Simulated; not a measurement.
# MnBr2: screened interactions by constrained RPA

Wanted: U, U′ and J for a model of MnBr2, with the screening inside the target bands removed.

Program: an electronic-structure code. Level of theory: PBE, without spin polarisation; plane waves, no spin–orbit coupling. Results are calculated unless marked as measured.

The database entry behind the starting cell has ideal inner coordinates that were not refined, so it need not match the best structure at ambient conditions.

## Step 1: Starting point

It takes space group P-3m1 (No. 164, trigonal). The conventional cell has a = 3.820 Å, b = 3.820 Å, c = 6.190 Å, α = 90.00°, β = 90.00°, γ = 120.00°. Nearest to Mn lie 6 Br at 2.69 Å. Br has 3 Mn at 2.69 Å nearest. Farther neighbours and most contacts between anions are not listed.

## Step 2: Ground state and band groups

Constrained RPA removes the screening that the model will treat itself, so the target bands must be set apart from the rest. This run gives the bands on the mesh of the screening.

The input, input.yaml:

```yaml
crystal:
  lattice:
    - [3.82, 0.0, 0.0]
    - [-1.91, 3.308217042, 0.0]
    - [0.0, 0.0, 6.19]
  atoms:
    - { symbol: Mn, position: [0.0, 0.0, 0.0] }
    - { symbol: Br, position: [0.333333333, 0.666666667, 0.25] }
    - { symbol: Br, position: [0.666666667, 0.333333333, 0.75] }
kpoints:
  mp_grid: { grid: [5, 5, 3] }
hamiltonian:
  xc: pbe
scf:
  occupations: { method: fermi_dirac, width: 0.1 }
  n_extra_bands: 16
output:
  eigenvalues: true
  hubbard:
    sites: [{ species: Mn, l: d }, { species: Br, l: p }]
    band_weights: true
  write_density: true
  write_potential: true
  elf: true
  volumetric_format: npy
magnetization:
  spin_polarized: false
```

The run is started by

```bash
$ dft run input.yaml --threads 4 --pin off --max-ram 8192MiB --backend cpu --events-out ev --progress --plain --runs-dir out
```

Numbers of over 12 decimals in the logs are rounded to 6 here.

The program printed:

```text
scf.n_extra_bands = 16 over 15 filled bands (N_el = 29.0): the run solves 31 bands
Engine: dft, aarch64-unknown-linux-gnu
Pseudopotentials: kind: paw
Pseudopotential: Mn, paw, valence charge 15, recommended cutoff 420 eV (normal), Mn.paw
Pseudopotential: Br, paw, valence charge 7, recommended cutoff 420 eV (normal), Br.paw
Functional definition: PBE
  parameter kappa = 0.804
  parameter beta = 0.066725
  exchange = pbe_x(kappa = kappa, mu = beta*pi^2/3)
  correlation = pbe_c(beta = beta)
Crystal: 3 atoms, lattice volume = 78.225 Å³
Basis set: ecut = 420 eV, 1521 PW (Γ)
Bands: 31, of which v1, the nominal top of the filled ones, is band 15 counted from 1 (14 counted from 0)
Symmetry: 12 space group operations
Space group: P-3m1 (ITA 164), of the structure as read, at distance tolerance 4.3e-5 Å
k-points: 12 of 75
Non-local potential: Mn, projectors of the file, l = 0: 3, l = 1: 2, l = 2: 3, l = 3: 1
Non-local potential: Br, projectors of the file, l = 0: 2, l = 1: 2, l = 2: 2
PAW form: soft (Blöchl's): semilocal exchange-correlation on the pseudo side does not see the compensation charge
PAW one-centre angular grid: Mn, 590 points (default); XC on 64 Gauss nodes
PAW one-centre angular grid: Br, 110 points (default); XC on 64 Gauss nodes
Initial density: superposition of atomic densities (neutral atoms: chi_scale 0, normalization atom), corrected by the library's trained network
Initial wavefunctions: pseudopotential atomic-orbital guess
Functional: x = pbe(κ = 0.804, μ = 0.219515), c = pbe(β = 0.066725)
SCF iter   1: F=—  HF=-9465.027856 eV  |F-HF|=—  |Δ(HF+E_count)|=         —  Δρ=1.29e-3  dr2=5.82e-4  ethr=1.77e-3  ⟨swp⟩=6.0  Hψ=1704  notcnv=0  defer=68
preconditioner: auto → LDOS  [insulator: Δε(μ)=0.409 eV  Ē_g=14.189 eV  σ=0.100 eV  W_gap=0.53  n_scr=22 (ndim 8)  ℏωp=19.2 eV  f_vac=0.042  D(μ)=7.23/eV (n_scr^D=98)  ε∞_Penn≈2.8  β→1.0]
SCF iter   2: F=—  HF=-9465.030271 eV  |F-HF|=—  |Δ(HF+E_count)|=   2.42e-3  Δρ=3.18e-3  dr2=2.47e-3  ethr=2.01e-6  ⟨swp⟩=3.0  Hψ=740  notcnv=0  defer=73
SCF iter   3: F=—  HF=-9465.029811 eV  |F-HF|=—  |Δ(HF+E_count)|=   4.60e-4  Δρ=1.13e-3  dr2=3.10e-4  ethr=2.01e-6  ⟨swp⟩=2.0  Hψ=464  notcnv=0  defer=73
SCF iter   4: F=—  HF=-9465.029747 eV  |F-HF|=—  |Δ(HF+E_count)|=   6.40e-5  Δρ=1.11e-4  dr2=4.35e-6  ethr=1.07e-6  ⟨swp⟩=1.0  Hψ=292  notcnv=0  defer=73
SCF iter   5: F=—  HF=-9465.029730 eV  |F-HF|=—  |Δ(HF+E_count)|=   1.63e-5  Δρ=4.49e-5  dr2=1.33e-6  ethr=1.50e-8  ⟨swp⟩=2.4  Hψ=477  notcnv=0  defer=73
SCF iter   6: F=—  HF=-9465.029730 eV  |F-HF|=—  |Δ(HF+E_count)|=   7.68e-8  Δρ=1.15e-5  dr2=1.84e-7  ethr=4.58e-9  ⟨swp⟩=2.0  Hψ=379  notcnv=0  defer=73
SCF iter   7: F=-9465.029730 eV  HF=-9465.029730 eV  |F-HF|=1.44e-8  |Δ(HF+E_count)|=   1.48e-9  Δρ=4.52e-6  dr2=2.35e-8  ethr=3.45e-10  ⟨swp⟩=8.6  Hψ=1352  notcnv=0
SCF 1 converged in 7 iterations: F = -9465.029730 eV  dr2 = 2.35e-8
[...]
SCF converged after 7 iterations
Free energy (F): -9465.029730 eV
Harris-Foulkes:  -9465.029730 eV  (|F-HF|=1.44e-8)
Internal energy: -9464.803254 eV  (E = F + TS)
E sigma→0 (E₀):  -9464.916492 eV
Entropy (-TS):   -0.226476 eV (-75.492 meV/atom)
Fermi energy:    5.943922 eV
--- Per-component energies (eV) ---
  E_band       = -383.037218
  E_kinetic    = 565.939008
  E_local      = -3579.523180  (includes V_loc(G=0)·N_el)
  E_nonlocal   = 387.952502
  E_hartree    = 1458.786607
  E_xc         = -637.301466
  E_vxc        = -345.646568  (∫ρ·V_xc dr)
  E_paw        = -5797.648253  (= ΣΔE_a)
  E_vpaw       = -329.330861  (= ΣTr[D̂ρ^β])
  E_aug_tail   = -0.000012  (compensation charges beyond the density's cutoff)
  E_ewald      = -1863.008460
  E_smearing   = -0.226476  (= −TS)
  E_closure    = -0.000000  (closes the sum)
  Σ components = -9465.029730   (vs F -9465.029730, Δ=0.00e0)
--- Band table (eV; the first three rows and the last of 12) ---
  k-point 0: bands = [... 11 lower, 3.7045, 5.4812, 5.4812, 5.5909, 6.6270, 6.6270, 8.4052, 10.1943, ... 12 higher]
  k-point 1: bands = [... 11 lower, 3.5090, 5.4772, 5.4772, 5.6301, 6.7079, 6.7079, 9.4747, 10.2942, ... 12 higher]
  k-point 2: bands = [... 11 lower, 3.3973, 5.4346, 5.7017, 5.7741, 6.5608, 6.6166, 9.7768, 11.3715, ... 12 higher]
  k-point 11: bands = [... 11 lower, 2.6110, 5.5507, 5.8386, 5.8554, 6.5503, 6.7792, 10.3520, 11.5470, ... 12 higher]
--- Occupation matrices: 3 shells (Löwdin-built; ε = 2.00e-2, provisional) ---
  Mn0 d_3D: site group D3d (-3m)
  Mn0 d_3D -      Tr n = 2.9223  λ = 0.241 0.241 0.805 0.818 0.818  [2× xz 0.33 (Eg 1.00) Eg(1.00) | 3× z2 0.33 (T2g 1.00) Eg(0.67)]
  Br1 p_4P: site group C3v (3m)
  Br1 p_4P -      Tr n = 2.6562  λ = 0.881 0.881 0.893  [3× z 0.33 E(0.67)]
  Br2 p_4P: site group C3v (3m)
  Br2 p_4P -      Tr n = 2.6562  λ = 0.881 0.881 0.893  [3× z 0.33 E(0.67)]
  Tr n, λ and their labels are of the run-group-symmetrised matrices; stabiliser: 24 of 24 elements of G0×{1,Θ} (closed), max defect 3.2e-15 at τ = 4.2e-3
```

Elapsed: 0.64 s, on 4 threads of Arm Neoverse V1, shared host; peak memory 0.41 GiB; 1.9 s of CPU time.

Groups of bands that stay apart from their neighbours at every point of the mesh, lie near the Fermi energy and have the count of the wanted orbitals are tried as targets.

Valence density in the ac plane at fractional y = 0.000, with atoms of Mn within 0.2 Å of it. It is the smooth field of the valence electrons, not physical close to the nuclei.

Values in e/Å³, 22 rows by 14 columns, each cell a mean:
```
19 11  3  1  0  0  0  0  0  0  0  1  5 14
 7  4  1  0  0  0  0  0  0  0  0  1  2  5
 1  1  0  0  0  0  0  0  0  0  0  0  1  1
 0  0  0  0  0  0  0  0  0  0  0  0  0  0
 0  0  0  0  0  0  0  0  0  0  0  0  0  0
 0  0  0  0  0  0  0  0  0  0  0  0  0  0
 0  0  0  0  0  0  0  0  0  0  0  0  0  0
 0  0  0  0  0  0  0  0  0  0  0  0  0  0
 0  0  0  0  0  0  0  0  0  0  0  0  0  0
 0  0  0  0  0  0  0  0  0  0  0  0  0  0
 0  0  0  0  0  0  0  0  0  0  0  0  0  0
 0  0  0  0  0  0  0  0  0  0  0  0  0  0
 0  0  0  0  0  0  0  0  0  0  0  0  0  0
 0  0  0  0  0  0  0  0  0  0  0  0  0  0
 0  0  0  0  0  0  0  0  0  0  0  0  0  0
 0  0  0  0  0  0  0  0  0  0  0  0  0  0
 0  0  0  0  0  0  0  0  0  0  0  0  0  0
 0  0  0  0  0  0  0  0  0  0  0  0  0  0
 1  1  0  0  0  0  0  0  0  0  0  0  0  1
 5  3  1  0  0  0  0  0  0  0  0  0  1  3
16 10  3  1  0  0  0  0  0  0  0  1  4 11
25 16  5  1  0  0  0  0  0  0  0  1  7 19
```
Columns run along a (3.8 Å), rows up along c (6.2 Å). Atoms in or near the plane, at fractional coordinates: Mn at (0.00, 0.00).

ELF in the ac plane at fractional y = 0.000, with atoms of Mn within 0.2 Å of it. It is the smooth field of the valence electrons, not physical close to the nuclei.

Values, 22 rows by 14 columns, each cell a mean:
```
0.83 0.72 0.44 0.21 0.12 0.13 0.14 0.14 0.14 0.12 0.13 0.26 0.54 0.76
0.67 0.51 0.24 0.11 0.13 0.23 0.29 0.31 0.28 0.20 0.12 0.13 0.32 0.57
0.44 0.29 0.13 0.12 0.26 0.45 0.54 0.56 0.52 0.39 0.21 0.11 0.16 0.34
0.23 0.17 0.13 0.22 0.44 0.63 0.69 0.71 0.68 0.58 0.37 0.18 0.13 0.19
0.15 0.13 0.16 0.31 0.55 0.70 0.75 0.76 0.74 0.66 0.48 0.25 0.14 0.14
0.08 0.09 0.15 0.33 0.57 0.72 0.77 0.78 0.76 0.68 0.51 0.27 0.12 0.09
0.05 0.06 0.12 0.29 0.53 0.69 0.75 0.76 0.74 0.65 0.47 0.23 0.09 0.05
0.02 0.03 0.08 0.21 0.42 0.59 0.67 0.69 0.66 0.54 0.36 0.16 0.05 0.03
0.01 0.01 0.04 0.11 0.23 0.37 0.45 0.47 0.43 0.33 0.19 0.08 0.03 0.01
0.00 0.01 0.02 0.04 0.07 0.11 0.14 0.15 0.14 0.10 0.06 0.03 0.01 0.01
0.00 0.00 0.01 0.01 0.02 0.03 0.03 0.03 0.03 0.02 0.02 0.01 0.01 0.00
0.00 0.01 0.01 0.02 0.04 0.06 0.07 0.08 0.07 0.05 0.03 0.02 0.01 0.00
0.01 0.01 0.03 0.08 0.18 0.29 0.36 0.38 0.35 0.26 0.15 0.06 0.02 0.01
0.02 0.02 0.07 0.18 0.37 0.55 0.63 0.65 0.61 0.50 0.32 0.14 0.04 0.02
0.04 0.05 0.11 0.27 0.50 0.67 0.73 0.75 0.72 0.63 0.44 0.21 0.08 0.04
0.07 0.08 0.15 0.33 0.56 0.71 0.76 0.78 0.76 0.68 0.50 0.26 0.11 0.08
0.12 0.12 0.16 0.33 0.56 0.71 0.76 0.77 0.75 0.68 0.50 0.27 0.14 0.12
0.20 0.16 0.14 0.25 0.48 0.66 0.71 0.72 0.70 0.61 0.41 0.20 0.14 0.17
0.37 0.25 0.12 0.15 0.31 0.51 0.60 0.62 0.58 0.45 0.26 0.12 0.14 0.28
0.61 0.44 0.19 0.10 0.16 0.29 0.37 0.39 0.36 0.25 0.13 0.11 0.26 0.50
0.80 0.68 0.39 0.18 0.12 0.14 0.16 0.17 0.16 0.13 0.12 0.23 0.49 0.72
0.89 0.80 0.54 0.27 0.13 0.11 0.10 0.10 0.10 0.11 0.15 0.34 0.64 0.83
```
Columns run along a (3.8 Å), rows up along c (6.2 Å). Atoms in or near the plane, at fractional coordinates: Mn at (0.00, 0.00).

## Step 3: Target: d shell, bands v3 to c2 (loose bound)

The whole shell is the model, so no transition inside it screens. The screening is solved for all empty bands at once, to a loose bound.

input.yaml, the sections that differ from step 2:

```yaml
output:
  eigenvalues: true
  crpa:
    kmesh: [5, 5, 3]
    target_bands: [v3, c2]
    projections: [{ species: Mn, l: d }]
    accuracy: low
# crystal, kpoints, hamiltonian, scf, magnetization: as in step 2
```

The program printed:

```text
[...]
Crystal: 3 atoms, lattice volume = 78.225 Å³
Basis set: ecut = 420 eV, 1521 PW (Γ)
Bands: 31, of which v1, the nominal top of the filled ones, is band 15 counted from 1 (14 counted from 0)
Symmetry: 12 space group operations
[...]
k-points: 12 of 75
[...]
SCF iter   1: F=—  HF=-9465.027862 eV  |F-HF|=—  |Δ(HF+E_count)|=         —  Δρ=1.29e-3  dr2=5.82e-4  ethr=1.77e-3  ⟨swp⟩=6.0  Hψ=1704  notcnv=0  defer=68
[...]
SCF iter   7: F=-9465.029730 eV  HF=-9465.029730 eV  |F-HF|=1.45e-8  |Δ(HF+E_count)|=   1.41e-9  Δρ=4.53e-6  dr2=2.36e-8  ethr=3.45e-10  ⟨swp⟩=8.6  Hψ=1352  notcnv=0
SCF 1 converged in 7 iterations: F = -9465.029730 eV  dr2 = 2.36e-8
[...]
NSCF: frozen V_eff on 12 k-points
[...]
cRPA screening: q 1/75
cRPA screening: q 2/75
cRPA screening: q 4/75
cRPA screening: q 10/75 (q-point 5)
cRPA screening: q 16/75 (q-point 6)
cRPA screening: q 22/75 (q-point 7)
cRPA screening: q 28/75 (q-point 8)
cRPA screening: q 34/75 (q-point 9)
cRPA screening: q 40/75 (q-point 19)
cRPA screening: q 46/75 (q-point 20)
cRPA screening: q 58/75 (q-point 22)
cRPA screening: q 64/75 (q-point 23)
SCF converged after 7 iterations
Free energy (F): -9465.029730 eV
[...]
Internal energy: -9464.803254 eV  (E = F + TS)
E sigma→0 (E₀):  -9464.916492 eV
Entropy (-TS):   -0.226476 eV (-75.492 meV/atom)
Fermi energy:    5.943922 eV
[...]
--- Band table (eV; the first three rows and the last of 12) ---
  k-point 0: bands = [... 11 lower, 3.7045, 5.4812, 5.4812, 5.5909, 6.6270, 6.6270, 8.4052, 10.1943, ... 12 higher]
  k-point 1: bands = [... 11 lower, 3.5090, 5.4772, 5.4772, 5.6301, 6.7079, 6.7079, 9.4747, 10.2942, ... 12 higher]
  k-point 2: bands = [... 11 lower, 3.3973, 5.4346, 5.7017, 5.7741, 6.5608, 6.6166, 9.7768, 11.3715, ... 12 higher]
  k-point 11: bands = [... 11 lower, 2.6110, 5.5507, 5.8386, 5.8554, 6.5503, 6.7792, 10.3520, 11.5470, ... 12 higher]
--- cRPA (band scheme, projected local orbitals): target bands 13..17 (1-based), 5 Wannier function(s), 5×5×3 mesh, 34 bands' worth read of 39 solved, ecut_chi 136.0 eV, v(q+G=0) probe_charge, pair densities all_electron ---
  χ-basis size per q: N_G = 273..289
  window electrons = 5.0000, filled by tetrahedron_uncorrected; constrained ε̄⁻¹(q = 0, 0) head = 0.222010; min gauge Gram eig = 0.7075
  Kanamori averages over each shell's own Wannier functions (sites counted from 0, functions from 1):
    Site 0, 3D, 5 of 5 d orbitals (Wannier functions 1, 2, 3, 4, 5; wannier90's mr 1, 2, 3, 4, 5):
      screened: U = 3.9188 eV, U' = 2.9283 eV, J = 0.4894 eV
      screened d-shell averages: U_bar = F0 = 3.1264 eV, J_bar = 0.6875 eV
      screened, to within: U = 9.0e-2 eV, U' = 9.0e-2 eV, J = 9.1e-3 eV
      screened d-shell averages, to within: U_bar = 7.5e-2 eV, J_bar = 1.3e-2 eV
      bare: V = 18.6034 eV, V' = 17.3499 eV, J = 0.6306 eV
      bare d-shell averages: V_bar = F0 = 17.6006 eV, J_bar = 0.8813 eV
  Hermiticity witness max|P − P†| over intra, direct and exchange elements: 2.13e-14 eV (screened), 3.55e-15 eV (bare)
  Reality witness max|Im| over intra, direct and exchange elements: 3.29e-16 eV (screened), 3.83e-19 eV (bare)
```

The job ended after 93 s (4 threads; peak memory 0.6 GiB).

On average 88 % of these bands' weight lies on the d shell and 11 % on ligand p.

crpa.toml:

```text
format = "dft-crpa/5"
scheme = "band"
gauge = "projected_orbitals"
pair_densities = "all_electron"
channels = "unpolarised"
target_bands = [13, 17] # 1-based inclusive; [v3, c2]
n_wann = 5
kmesh = [5, 5, 3]
coulomb_singularity = "probe_charge" # how the value at q + G = 0 is made
n_bands = 34 # of the sum over states
n_bands_solved = 39 # n_bands and the guard bands above it
multiplets_cut = [] # where n_bands ends inside a multiplet, whose members the sum reads at an even weight
ecut_chi_ev = 136.0 # of the sum over states
n_g_chi_min = 273 # of the sum over states
n_g_chi_max = 289 # of the sum over states
occupation_method = "tetrahedron_uncorrected" # the fill of the pass's bands
window_electrons = 5.000000000000014
eps_inv_head = 0.22201036793142154 # over all bands where the run has bounds, under no bound itself
head_ev = 0.5026756095110996 # what the value at q + G = 0 adds to the screened u_ev, u_prime_ev and u_bar_ev
gauge_min_gram_eig = 0.7074951697823743
accuracy = "low"
bounded_pairs = "on_site"
relative_bound_asked = 0.05 # of a bounded pair's interaction with itself less a negative term about q + G = 0
relative_bound = 0.048813196786666485 # the widest that a transfer ended at; inf where a lower bound tells none
atom_cut_share = 0.012736478187015648 # the most of relative_bound that the cut of the atoms' weakest response takes off q + G = 0
n_iterations_per_q = [2, 1, 1, 1, 1, 1, 2, 2, 2, 2, 2, 2, 1, 1, 1, 1, 1, 1, 2, 2, 2, 2, 2, 2, 2, 2, 2, 1, 1, 1, 2, 2, 2, 2, 2, 2, 2, 2, 2, 2, 2, 2, 2, 2, 2, 2, 2, 2, 2, 2, 2, 2, 2, 2, 2, 2, 2, 2, 2, 2, 1, 1, 1, 1, 1, 1, 2, 2, 2, 2, 2, 2, 2, 2, 2] # Sternheimer iterations of each transfer, or of the one that it is turned from
solved_q = [0, 1, 3, 4, 5, 6, 7, 8, 18, 19, 21, 22] # counted from 0 in that order: the transfers that were solved themselves
n_responses = 784 # of points of the mesh and spins, over the transfers in solved_q
omitted_band_gap_ev = 16.273299962631164 # the levels above the bands read over the highest of their spin channel that holds electrons, at the least
largest_band_residual_ev = 3.1289613036718813e-6
dielectric_floor = 0.9602259167053943 # under the dielectric matrices' eigenvalues off q + G = 0

[[shells]]
site = 0 # counted from 0, as a deck's `site` is
l = "d"
label = "3D" # of the pseudo-atomic shell
wannier_functions = [1, 2, 3, 4, 5] # counted from 1, as the tensor files' indices are
mr = [1, 2, 3, 4, 5] # each function's real harmonic by wannier90's number, 1 to 2l+1, in the order of wannier_functions

[shells.screened]
u_ev = 3.9187820536243883
u_prime_ev = 2.928346093973189
j_ev = 0.4894125465615128
u_bar_ev = 3.126433285903429
j_bar_ev = 0.6874997384917526

[shells.screened_half_width]
u_ev = 0.08956135843215032
u_prime_ev = 0.08955782948313093
j_ev = 0.009069673500130554
u_bar_ev = 0.07462214155397853
j_bar_ev = 0.012804477719673501

[shells.bare]
v_ev = 18.60339659885231
v_prime_ev = 17.349937487743073
j_ev = 0.6305867822209349
v_bar_ev = 17.600629309964923
j_bar_ev = 0.8812786044427823
```

```
shell  U (eV)  U′ (eV)  J (eV)  bare U (eV)  bare J (eV)
Mn1 d    3.92     2.93    0.49        18.60         0.63
```

## Step 4: Target: d shell, bands v3 to c2 (sum over bands, screening cutoff 68 eV, 40 empty bands)

The whole shell is the model, so no transition inside it screens. The screening is summed over a limited number of empty bands, which is cheaper and leaves a tail out.

Changes to input.yaml since step 3:

```diff
@@ -22,3 +22,5 @@
     projections: [{ species: Mn, l: d }]
-    accuracy: low
+    accuracy: sum_over_states
+    n_empty_bands: 40
+    ecut_chi: 68
 magnetization:
```

The program printed:

```text
[...]
Crystal: 3 atoms, lattice volume = 78.225 Å³
Basis set: ecut = 420 eV, 1521 PW (Γ)
Bands: 31, of which v1, the nominal top of the filled ones, is band 15 counted from 1 (14 counted from 0)
Symmetry: 12 space group operations
[...]
k-points: 12 of 75
[...]
χ-basis size per q: N_G = 96..110
[...]
U and J over all bands: no bound (output.crpa.accuracy: sum_over_states); those below are of the sums over the bands read on the sphere of ecut_chi, with what the atoms add
[...]
screened: U = 4.1751 eV, U' = 3.1070 eV, J = 0.5369 eV
      screened d-shell averages: U_bar = F0 = 3.3206 eV, J_bar = 0.7505 eV
      bare: V = 18.6034 eV, V' = 17.3499 eV, J = 0.6306 eV
      bare d-shell averages: V_bar = F0 = 17.6006 eV, J_bar = 0.8813 eV
[...]
[key lines of the parts left out:]
SCF converged after 7 iterations
Free energy (F): -9465.029730 eV
Fermi energy:    5.943922 eV
```

The job ended after 7.3 s (4 threads; peak memory 0.61 GiB).

On average 88 % of these bands' weight lies on the d shell and 11 % on ligand p.

crpa.toml:

```text
format = "dft-crpa/5"
scheme = "band"
gauge = "projected_orbitals"
pair_densities = "all_electron"
channels = "unpolarised"
target_bands = [13, 17] # 1-based inclusive; [v3, c2]
n_wann = 5
kmesh = [5, 5, 3]
coulomb_singularity = "probe_charge" # how the value at q + G = 0 is made
n_bands = 55 # of the sum over states
n_bands_solved = 60 # n_bands and the guard bands above it
multiplets_cut = [] # where n_bands ends inside a multiplet, whose members the sum reads at an even weight
ecut_chi_ev = 68.0 # of the sum over states
n_g_chi_min = 96 # of the sum over states
n_g_chi_max = 110 # of the sum over states
occupation_method = "tetrahedron_uncorrected" # the fill of the pass's bands
window_electrons = 5.000000000000015
eps_inv_head = 0.221179718463249 # over all bands where the run has bounds, under no bound itself
head_ev = 0.5006325864611385 # what the value at q + G = 0 adds to the screened u_ev, u_prime_ev and u_bar_ev
gauge_min_gram_eig = 0.7074951698326493
accuracy = "sum_over_states" # no bound

[[shells]]
site = 0 # counted from 0, as a deck's `site` is
l = "d"
label = "3D" # of the pseudo-atomic shell
wannier_functions = [1, 2, 3, 4, 5] # counted from 1, as the tensor files' indices are
mr = [1, 2, 3, 4, 5] # each function's real harmonic by wannier90's number, 1 to 2l+1, in the order of wannier_functions

[shells.screened]
u_ev = 4.175057243883292
u_prime_ev = 3.106977051837854
j_ev = 0.536918128617818
u_bar_ev = 3.320593090246942
j_bar_ev = 0.7505341670269056

[shells.bare]
v_ev = 18.603396600372854
v_prime_ev = 17.34993748916085
j_ev = 0.6305867823124679
v_bar_ev = 17.600629311403253
j_bar_ev = 0.8812786045548684
```

```
shell  U (eV)  U′ (eV)  J (eV)  bare U (eV)  bare J (eV)
Mn1 d    4.18     3.11    0.54        18.60         0.63
```

(Part 1 of 2 ends here.)

[Logs and program files are shortened in this print: banners, set-up blocks, solver, clock and traceback lines can be left out without a mark of their own.]

[Logs are printed without paths, hosts, clocks, repeated set-up lines and the standing remarks that a program may print on its own settings, such as how far it seeks lower states.]

[Hosts, paths, dates, database ids (printed as entryN), source tags and the programs' standing remarks are cut or masked in the printed files.]

[Where a cell is said to come from a database of computed structures, the database is the Materials Project.]
